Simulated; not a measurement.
# H_i (antibonding, by C) in C (Fd-3m), charge 0

One charge state (0) of a hydrogen interstitial in C (Fd-3m), run in a cell of 128 host atoms with 1 H put in.

Main program and level: unnamed code; plane-wave PAW DFT, PBEsol; relaxation and single points of a defect supercell.

### 1. Starting point

The cell holds 129 atoms: 128 C and 1 H. Cell: a = 9.750 Å, b = 9.750 Å, c = 9.750 Å, α = 60.0°, β = 60.0°, γ = 60.0°. It derives from C (space group Fd-3m). Nearest the centre at fractional (0.634, 0.455, 0.455): H129 at 0.00 Å, C85 at 1.07 Å, C84 at 1.52 Å, C78 at 1.52 Å, C86 at 1.52 Å, C109 at 1.68 Å, C115 at 1.68 Å, C117 at 1.68 Å.

Known beforehand: the electronic dielectric constant, 5.87, and the static one, 5.87, from a response run on this crystal (DFPT, PBEsol) at that run's own cell.

The relaxed host is scaled by −3.0 % along all axes; the dielectric constants are those of the unstrained host.

The cell's shortest repeat is 9.8 Å.

Spin is on, and the cell's moment is fixed at 1 μB.

### 2. Relaxation, PBEsol

Each atom starts 0.05 Å or so off its site in a random direction: a symmetric start keeps its symmetry, and would miss off-centre moves and Jahn–Teller distortions. Forces are taken at one point at (¼, ¼, ¼). The electron count is odd, so at least one spin is unpaired; this run locks the moment at 1 μB.

q0_M1.relax/input.yaml reads:

```yaml
crystal:
  lattice:
    - [0.0, 6.89429801, 6.89429801]
    - [6.89429801, 0.0, 6.89429801]
    - [6.89429801, 6.89429801, 0.0]
  atoms:
    - { symbol: C, position: [0.0, 0.0, 0.0] }
    - { symbol: C, position: [0.0625, 0.0625, 0.0625] }
[... 8 atom lines left out ...]
    - { symbol: C, position: [0.0, 0.25, 0.25] }
    - { symbol: C, position: [0.0625, 0.3125, 0.3125] }
    - { symbol: C, position: [0.0, 0.25, 0.5] }
[... 5 atom lines left out ...]
    - { symbol: C, position: [0.0, 0.5, 0.25] }
[... 26 atom lines left out ...]
    - { symbol: C, position: [0.3125, 0.3125, 0.5625] }
[... 1 atom line left out ...]
    - { symbol: C, position: [0.3125, 0.3125, 0.8125] }
[... 3 atom lines left out ...]
    - { symbol: C, position: [0.3125, 0.5625, 0.3125] }
    - { symbol: C, position: [0.25, 0.5, 0.5] }
    - { symbol: C, position: [0.3125, 0.5625, 0.5625] }
    - { symbol: C, position: [0.25, 0.5, 0.75] }
    - { symbol: C, position: [0.3125, 0.5625, 0.8125] }
[... 3 atom lines left out ...]
    - { symbol: C, position: [0.3125, 0.8125, 0.3125] }
    - { symbol: C, position: [0.25, 0.75, 0.5] }
    - { symbol: C, position: [0.3125, 0.8125, 0.5625] }
[... 7 atom lines left out ...]
    - { symbol: C, position: [0.5625, 0.0625, 0.5625] }
[... 1 atom line left out ...]
    - { symbol: C, position: [0.5625, 0.0625, 0.8125] }
[... 3 atom lines left out ...]
    - { symbol: C, position: [0.5625, 0.3125, 0.3125] }
    - { symbol: C, position: [0.5, 0.25, 0.5] }
    - { symbol: C, position: [0.5625, 0.3125, 0.5625] }
    - { symbol: C, position: [0.5, 0.25, 0.75] }
    - { symbol: C, position: [0.5625, 0.3125, 0.8125] }
[... 1 atom line left out ...]
    - { symbol: C, position: [0.5625, 0.5625, 0.0625] }
    - { symbol: C, position: [0.5, 0.5, 0.25] }
    - { symbol: C, position: [0.5625, 0.5625, 0.3125] }
    - { symbol: C, position: [0.5, 0.5, 0.5] }
    - { symbol: C, position: [0.5625, 0.5625, 0.5625] }
    - { symbol: C, position: [0.5, 0.5, 0.75] }
    - { symbol: C, position: [0.5625, 0.5625, 0.8125] }
[... 1 atom line left out ...]
    - { symbol: C, position: [0.5625, 0.8125, 0.0625] }
    - { symbol: C, position: [0.5, 0.75, 0.25] }
    - { symbol: C, position: [0.5625, 0.8125, 0.3125] }
    - { symbol: C, position: [0.5, 0.75, 0.5] }
[... 8 atom lines left out ...]
    - { symbol: C, position: [0.8125, 0.0625, 0.5625] }
[... 4 atom lines left out ...]
    - { symbol: C, position: [0.75, 0.25, 0.25] }
    - { symbol: C, position: [0.8125, 0.3125, 0.3125] }
    - { symbol: C, position: [0.75, 0.25, 0.5] }
    - { symbol: C, position: [0.8125, 0.3125, 0.5625] }
    - { symbol: C, position: [0.75, 0.25, 0.75] }
[... 2 atom lines left out ...]
    - { symbol: C, position: [0.8125, 0.5625, 0.0625] }
    - { symbol: C, position: [0.75, 0.5, 0.25] }
    - { symbol: C, position: [0.8125, 0.5625, 0.3125] }
    - { symbol: C, position: [0.75, 0.5, 0.5] }
    - { symbol: C, position: [0.8125, 0.5625, 0.5625] }
[... 4 atom lines left out ...]
    - { symbol: C, position: [0.75, 0.75, 0.25] }
[... 5 atom lines left out ...]
    - { symbol: H, position: [0.633796, 0.455401, 0.455401] }
  host:
    repeats: [4, 4, 4]
    atoms:
      - { symbol: C, position: [0.0, 0.0, 0.0] }
      - { symbol: C, position: [0.25, 0.25, 0.25] }
basis:
  ecutwfc: 420
  xc_grid: 2
hamiltonian:
  xc: pbesol
  pseudopotentials: { kind: paw, paw: { folder: soft_1 }, xc_functional: pbe }
kpoints:
  mp_grid: { grid: [1, 1, 1], shift: [0.25, 0.25, 0.25] }
magnetization:
  spin_polarized: true
  initial_magnetization: 1
  spin_locking: { lock_magnetization: hard }
scf:
  occupations: { method: fixed }
  max_iter: 80
output:
  forces: true
  charged_corrections:
    epsilon: 5.87
    static_epsilon: 5.87
    defect_position: [0.633796, 0.455401, 0.455401]
relax:
  f_tol: 0.02
  max_steps: 80
  random_displacement: { amplitude: 0.05, seed: 3148 }
checkpoint:
  write: "../q0_M1.relax.run"
  compress: false
  write_wavefunctions: true
  write_every: 100000
```

Launch:

```sh
> dft run input.yaml --threads 4 --pin off --max-ram 7536MiB --backend cpu --events-out ev --progress --plain --runs-dir out
```

Numbers of over 12 decimals in the logs are rounded to 6 here.

Log:

```text
[... repeated set-up lines and file paths are left out, and long positions are rounded to six places ...]
Engine: dft, aarch64-unknown-linux-gnu
Pseudopotentials: kind: paw
Pseudopotential: C, paw, valence charge 4, recommended cutoff 420 eV (normal), soft_1/C.paw
Pseudopotential: H, paw, valence charge 1, recommended cutoff 420 eV (normal), soft_1/H.paw
Functional definition: PBEsol
  exchange = pbesol_x
  correlation = pbesol_c
Crystal: 129 atoms, lattice volume = 655.391 Å³
Basis set: ecut = 420 eV, 12675 PW (Γ), exchange–correlation on 144×144×144 points (8 copies of the dense FFT grid, shifted against one another)
Bands: 386, of which v1, the nominal top of the filled ones, is band 257 counted from 1 (256 counted from 0)
Symmetry: 1 space group operations
k-points: 1
Non-local potential: C, projectors of the file, l = 0: 2, l = 1: 2, l = 2: 1
Non-local potential: H, projectors of the file, l = 0: 2, l = 1: 1
PAW form: soft (Blöchl's): semilocal exchange-correlation on the pseudo side does not see the compensation charge
PAW frozen core: C, regenerated for the run's functional, and the local potential with it (the file was generated under x = pbe(κ = 0.804, μ = 0.219515), c = pbe(β = 0.066725))
PAW one-centre angular grid: C, 110 points (default); XC on 64 Gauss nodes
PAW one-centre angular grid: H, 110 points (default); XC on 64 Gauss nodes
Initial density: superposition of atomic densities (chi_scale 0.1, normalization cell)
Starting moments: Σ|m| = 1 μB on 129 of 129 sites
Initial wavefunctions: pseudopotential atomic-orbital guess
Functional: x = pbesol(κ = 0.804, μ = 0.123457), c = pbesol(β = 0.046)
SCF iter   1: F=—  HF=-31609.088976 eV  |F-HF|=—  |Δ(HF+E_count)|=         —  Δρ=8.21e-2 (↑8.20e-2 ↓8.21e-2)  dr2=1.21e2  dr2_m=1.38e-1  M=1.000 μB ∫|m|=1.001 μB  β_m=0.30  ethr=3.10e-3  ⟨swp⟩=4.0  Hψ=2622  notcnv=0  defer=242
preconditioner: auto → Resta (q_TF=auto, 2.619 Å⁻¹)  ε∞=4.2  [insulator: Δε(μ)=1.402 eV  Ē_g=18.419 eV  n_scr=180 (ndim 8)  ℏωp=32.9 eV  f_vac=0.000  ε∞_Penn≈4.2]
spin=Collinear: Resta preconditioning applied to the charge; magnetization (m = ρ↑ − ρ↓) channel mixes plain (no charge-response kernel on spin).
SCF iter   2: F=—  HF=-31586.167289 eV  |F-HF|=—  |Δ(HF+E_count)|=    2.29e1  Δρ=5.94e-2 (↑5.93e-2 ↓5.94e-2)  dr2=6.43e1  dr2_m=7.80e-2  M=1.000 μB ∫|m|=1.008 μB  β_m=0.65  ethr=3.10e-3  ⟨swp⟩=3.0  Hψ=1318  notcnv=0  defer=242
SCF iter   3: F=—  HF=-31560.058359 eV  |F-HF|=—  |Δ(HF+E_count)|=    2.61e1  Δρ=4.16e-3 (↑4.16e-3 ↓4.14e-3)  dr2=1.67e-1  dr2_m=3.14e-4  M=1.000 μB ∫|m|=1.064 μB  β_m=0.82  ethr=3.10e-3  ⟨swp⟩=3.0  Hψ=1066  notcnv=0  defer=252
SCF iter   4: F=—  HF=-31560.214328 eV  |F-HF|=—  |Δ(HF+E_count)|=   1.56e-1  Δρ=1.14e-3 (↑1.14e-3 ↓1.13e-3)  dr2=1.61e-2  dr2_m=2.62e-5  M=1.000 μB ∫|m|=1.071 μB  β_m=0.91  ethr=3.26e-5  ⟨swp⟩=2.5  Hψ=1247  notcnv=0  defer=255
SCF iter   5: F=—  HF=-31560.225791 eV  |F-HF|=—  |Δ(HF+E_count)|=   1.15e-2  Δρ=1.94e-4 (↑1.94e-4 ↓1.91e-4)  dr2=8.54e-4  dr2_m=1.53e-6  M=1.000 μB ∫|m|=1.073 μB  β_m=0.82  ethr=3.13e-6  ⟨swp⟩=2.5  Hψ=1048  notcnv=0  defer=255
SCF iter   6: F=—  HF=-31560.226660 eV  |F-HF|=—  |Δ(HF+E_count)|=   8.69e-4  Δρ=4.15e-5 (↑4.15e-5 ↓3.80e-5)  dr2=1.35e-5  dr2_m=1.97e-7  M=1.000 μB ∫|m|=1.074 μB  β_m=0.91  ethr=1.67e-7  ⟨swp⟩=2.0  Hψ=1042  notcnv=0  defer=248
SCF iter   7: F=-31560.226679 eV  HF=-31560.226679 eV  |F-HF|=4.03e-7  |Δ(HF+E_count)|=   1.91e-5  Δρ=7.34e-6 (↑6.86e-6 ↓7.34e-6)  dr2=1.02e-6  dr2_m=4.02e-9  M=1.000 μB ∫|m|=1.074 μB  ethr=1.95e-9  ⟨swp⟩=3.0  Hψ=1741  notcnv=0
SCF 1 converged in 7 iterations: F = -31560.226679 eV  dr2 = 1.02e-6
  greatest PAW one-centre occupation: 0.678 electrons in one spin orbital (limit 2), on the C atom at site 53 (counted from 0), in its partial waves of l = 0
relax step   1: F+E_penalty+E_count = -31560.22667853 eV  Δ(F+E_penalty+E_count) = +0.000e0 eV  max|allowed force component| = 5.440e0 eV/Å  Δτ_max = 0.0000 Å  (7 SCF iters, dr2 threshold 1.00e-5 eV, accepted)
[... the SCF cycles and remarks between the steps are left out from here to the last step ...]
relax step   2: F+E_penalty+E_count = -31567.34717519 eV  Δ(F+E_penalty+E_count) = -7.120e0 eV  max|allowed force component| = 2.885e0 eV/Å  Δτ_max = 0.0870 Å  (5 SCF iters, dr2 threshold 1.00e-4 eV, accepted)
relax step   3: F+E_penalty+E_count = -31569.19958444 eV  Δ(F+E_penalty+E_count) = -1.852e0 eV  max|allowed force component| = 5.089e-1 eV/Å  Δτ_max = 0.2000 Å  (5 SCF iters, dr2 threshold 1.00e-4 eV, accepted)
relax step   4: F+E_penalty+E_count = -31569.28208026 eV  Δ(F+E_penalty+E_count) = -8.250e-2 eV  max|allowed force component| = 6.691e-2 eV/Å  Δτ_max = 0.1291 Å  (5 SCF iters, dr2 threshold 1.62e-5 eV, accepted)
relax step   5: F+E_penalty+E_count = -31569.28204944 eV  Δ(F+E_penalty+E_count) = +3.082e-5 eV  max|allowed force component| = 4.950e-2 eV/Å  Δτ_max = 0.0035 Å  (5 SCF iters, rejected (line search))
relax step   6: F+E_penalty+E_count = -31569.28208043 eV  Δ(F+E_penalty+E_count) = -1.730e-7 eV  max|allowed force component| = 6.680e-2 eV/Å  Δτ_max = 0.0000 Å  (5 SCF iters, accepted)
relax step   7: F+E_penalty+E_count = -31569.28204887 eV  Δ(F+E_penalty+E_count) = +3.156e-5 eV  max|allowed force component| = 4.949e-2 eV/Å  Δτ_max = 0.0035 Å  (5 SCF iters, rejected (line search))
SCF iter   1: F=—  HF=-31569.282025 eV  |F-HF|=—  |Δ(HF+E_count)|=         —  Δρ=1.29e-4 (↑1.29e-4 ↓1.15e-4)  dr2=1.72e-4  dr2_m=9.21e-6  M=1.000 μB ∫|m|=1.070 μB  β_m=0.30  ethr=3.52e-7  ⟨swp⟩=4.5  Hψ=1459  notcnv=0  defer=254
SCF iter   2: F=—  HF=-31569.282003 eV  |F-HF|=—  |Δ(HF+E_count)|=   2.21e-5  Δρ=9.29e-5 (↑9.29e-5 ↓8.24e-5)  dr2=8.75e-5  dr2_m=4.81e-6  M=1.000 μB ∫|m|=1.070 μB  β_m=0.65  ethr=3.36e-8  ⟨swp⟩=1.0  Hψ=788  notcnv=0  defer=249
SCF iter   3: F=—  HF=-31569.282996 eV  |F-HF|=—  |Δ(HF+E_count)|=   9.93e-4  Δρ=3.93e-6 (↑3.93e-6 ↓3.22e-6)  dr2=1.37e-7  dr2_m=6.38e-9  M=1.000 μB ∫|m|=1.070 μB  β_m=0.67  ethr=1.70e-8  ⟨swp⟩=2.0  Hψ=1023  notcnv=0  defer=244
iter 4 did not close the SCF: its close was put off for a magnetic moment that had not settled (scf_convergence_deferred on its scf_iter line)
SCF iter   4: F=-31569.282996 eV  HF=-31569.282996 eV  |F-HF|=1.92e-9  |Δ(HF+E_count)|=   1.17e-8  Δρ=1.49e-6 (↑1.49e-6 ↓1.25e-6)  dr2=1.75e-8  dr2_m=1.21e-9  M=1.000 μB ∫|m|=1.070 μB  β_m=0.81  ethr=1.95e-11  ⟨swp⟩=3.0  Hψ=1738  notcnv=0
SCF iter   5: F=-31569.282996 eV  HF=-31569.282996 eV  |F-HF|=2.84e-10  |Δ(HF+E_count)|=   3.23e-9  Δρ=4.74e-7 (↑4.74e-7 ↓4.00e-7)  dr2=2.25e-9  dr2_m=1.27e-10  M=1.000 μB ∫|m|=1.070 μB  ethr=3.41e-12  ⟨swp⟩=1.0  Hψ=1820  notcnv=0
SCF 8 converged in 5 iterations: F = -31569.282996 eV  dr2 = 2.25e-9
relax step   8: F+E_penalty+E_count = -31569.28299573 eV  Δ(F+E_penalty+E_count) = -9.153e-4 eV  max|allowed force component| = 3.201e-3 eV/Å  Δτ_max = 0.0017 Å  (5 SCF iters, accepted)
NSCF: frozen V_eff on 1 k-points
the band table was solved once a step of the walk had ended and its energy, with any forces and stress, was formed, with the checks that follow a solve (3670 applications of the Hamiltonian). They found nothing against the state; [...]
SCF converged after 5 iterations
Magnetization: 1.0000 μB (257.0000 up, 256.0000 down)
Absolute magnetization: 1.0723 μB (∫|ρ↑−ρ↓|, with the PAW one-centre terms)
Spin contamination: 0.0014 ħ² per cell (⟨S²⟩ above its minimum at these occupations)
Per-site moments (μB) at R_I (Å): [(5.1210631724628676e-5, 0.615395), (3.517425754095272e-5, 0.615391), (0.000312897, 0.615162), [... 126 left out ...]
Free energy (F): -31569.282996 eV
Harris-Foulkes:  -31569.282996 eV  (|F-HF|=2.84e-10)
Internal energy: -31569.282996 eV  (E = F + TS)
E sigma→0 (E₀):  -31569.282996 eV
Fermi energy:    17.390329 (↑ 17.390329, ↓ 15.055283) eV
--- Per-component energies (eV) ---
  E_band       = 2890.182364
  E_kinetic    = 11984.115878
  E_local      = -6517.042995  (includes V_loc(G=0)·N_el)
  E_nonlocal   = 2996.322085
  E_hartree    = 1578.752879
  E_xc         = -6194.569406
  E_vxc        = -7681.699835  (∫ρ·V_xc dr)
  E_paw        = -12339.940823  (= ΣΔE_a)
  E_vpaw       = -1049.020204  (= ΣTr[D̂ρ^β])
  E_aug_tail   = 0.001637  (compensation charges beyond the density's cutoff)
  E_ewald      = -23079.623113
  E_core_change = 2.700862  (= ΣΔE_core)
  E_smearing   = -0.000000  (= −TS)
  E_closure    = -0.000000  (closes the sum)
  Σ components = -31569.282996   (vs F -31569.282996, Δ=0.00e0)
--- Forces (eV/Å), atoms counted from 1 ---
  atom   1  C     -0.00144000    -0.00117631     0.00012007
  atom   2  C      0.00068794    -0.00001624     0.00108832
  [... 75 atoms left out ...]
  atom  78  C      0.00054060     0.00217300     0.00230898
  [... 5 atoms left out ...]
  atom  84  C     -0.00012695     0.00115059     0.00303294
  atom  85  C     -0.00048597    -0.00085480     0.00121487
  atom  86  C     -0.00077084     0.00116598     0.00244741
  [... 21 atoms left out ...]
  atom 108  C     -0.00157088     0.00123726     0.00190172
  atom 109  C     -0.00122614     0.00004466    -0.00253892
  atom 110  C      0.00044798     0.00320109     0.00092529
  [... 4 atoms left out ...]
  atom 115  C      0.00189982    -0.00024080    -0.00263706
  [... 1 atom left out ...]
  atom 117  C     -0.00135132    -0.00308131    -0.00133629
  [... 11 atoms left out ...]
  atom 129  H      0.00105887     0.00165579     0.00082817
  max |Σ_I F_I| component: 6.78e-6 eV/Å
--- Band table (eV) ---
  k-point 0 ↑: bands = ["-7.6164", "-6.6990", "-6.1835", "-6.0340", [... 378 left out ...] "26.9194", "26.9194", "26.9308", "26.9494"]
  k-point 0 ↓: bands = ["-7.5911", "-6.6680", "-6.1138", "-6.0262", [... 378 left out ...] "26.9318", "26.9319", "26.9403", "26.9548"]
--- Relaxed structure (8 steps of the walk, 6 accepted, 0 SCFs on fresh bases) ---
  F+E_penalty+E_count = -31569.28299573 eV   max|allowed force component| = 3.201e-3 eV/Å
  atoms:
    - { symbol: C, position: [-0.000493, 0.000265, -5.0417675497398294e-5] }
    - { symbol: C, position: [0.062083, 0.062822, 0.062500] }
    [... 75 atoms left out ...]
    - { symbol: C, position: [0.560203, 0.311005, 0.564461] }
    [... 5 atoms left out ...]
    - { symbol: C, position: [0.560203, 0.564780, 0.310691] }
    - { symbol: C, position: [0.498479, 0.500629, 0.500320] }
    - { symbol: C, position: [0.560093, 0.564722, 0.564411] }
    [... 21 atoms left out ...]
    - { symbol: C, position: [0.813989, 0.311008, 0.310680] }
    - { symbol: C, position: [0.749833, 0.249300, 0.500302] }
    - { symbol: C, position: [0.813932, 0.310900, 0.564394] }
    [... 4 atoms left out ...]
    - { symbol: C, position: [0.749842, 0.500632, 0.248956] }
    [... 1 atom left out ...]
    - { symbol: C, position: [0.749794, 0.500587, 0.500271] }
    [... 11 atoms left out ...]
    - { symbol: H, position: [0.686749, 0.437571, 0.437230] }
```

Elapsed: 3.4 min, on 4 threads of Arm Neoverse V1, shared host; peak memory 3.1 GiB; 13 min of CPU time.

Step by step:

| step | energy less that of the first step (eV) | largest force component (eV/Å) |
| --- | --- | --- |
| 1 | 0.0000 | 5.4397 |
| 2 | -7.1205 | 2.8848 |
| 3 | -8.9729 | 0.5089 |
| 4 | -9.0554 | 0.0669 |
| 5 | -9.0554 | 0.0495 |
| 6 | -9.0554 | 0.0668 |
| 7 | -9.0554 | 0.0495 |
| 8 | -9.0563 | 0.0032 |

Relaxation steps 5, 7 were tried and not accepted.

The atoms that moved most (Å, from the sites as typed, ahead of the random displacement):

| atom | dx | dy | dz | length |
| --- | --- | --- | --- | --- |
| H129 | -0.248 | 0.241 | 0.241 | 0.422 |
| C86 | 0.028 | -0.002 | -0.002 | 0.029 |
| C78 | 0.003 | -0.001 | -0.027 | 0.027 |
| C84 | 0.003 | -0.027 | -0.001 | 0.027 |
| C116 | 0.002 | -0.002 | 0.024 | 0.025 |
| C110 | 0.002 | 0.024 | -0.002 | 0.025 |
| C108 | -0.023 | -0.001 | -0.001 | 0.023 |
| C54 | 0.013 | -0.011 | -0.011 | 0.020 |

The largest force component ends at 0.0032 eV/Å, within the tolerance of 0.02 eV/Å. The energy fell by 9.06 eV, counted from the randomly displaced start.

Neighbours of H129 at the end:

| atom | distance (Å) |
| --- | --- |
| C85 | 1.499 |
| C109 | 1.499 |
| C115 | 1.499 |
| C117 | 1.505 |
| C84 | 1.745 |
| C108 | 1.745 |
| C78 | 1.745 |
| C116 | 1.753 |
| C86 | 1.753 |
| C110 | 1.754 |

(Part 1 of 2 ends here.)

[Logs are printed without paths, hosts, clocks, repeated set-up lines and the standing remarks that a program may print on its own settings, such as how far it seeks lower states.]

[Hosts, paths, dates, database ids (printed as entryN), source tags and the programs' standing remarks are cut or masked in the printed files.]

[A defect's name tells the site on which it was built; relaxed atoms can leave that site.]

[For some hosts the program warned that the k-mesh of the response run may be too coarse for force constants and the static dielectric constant; such warnings are not shown here.]
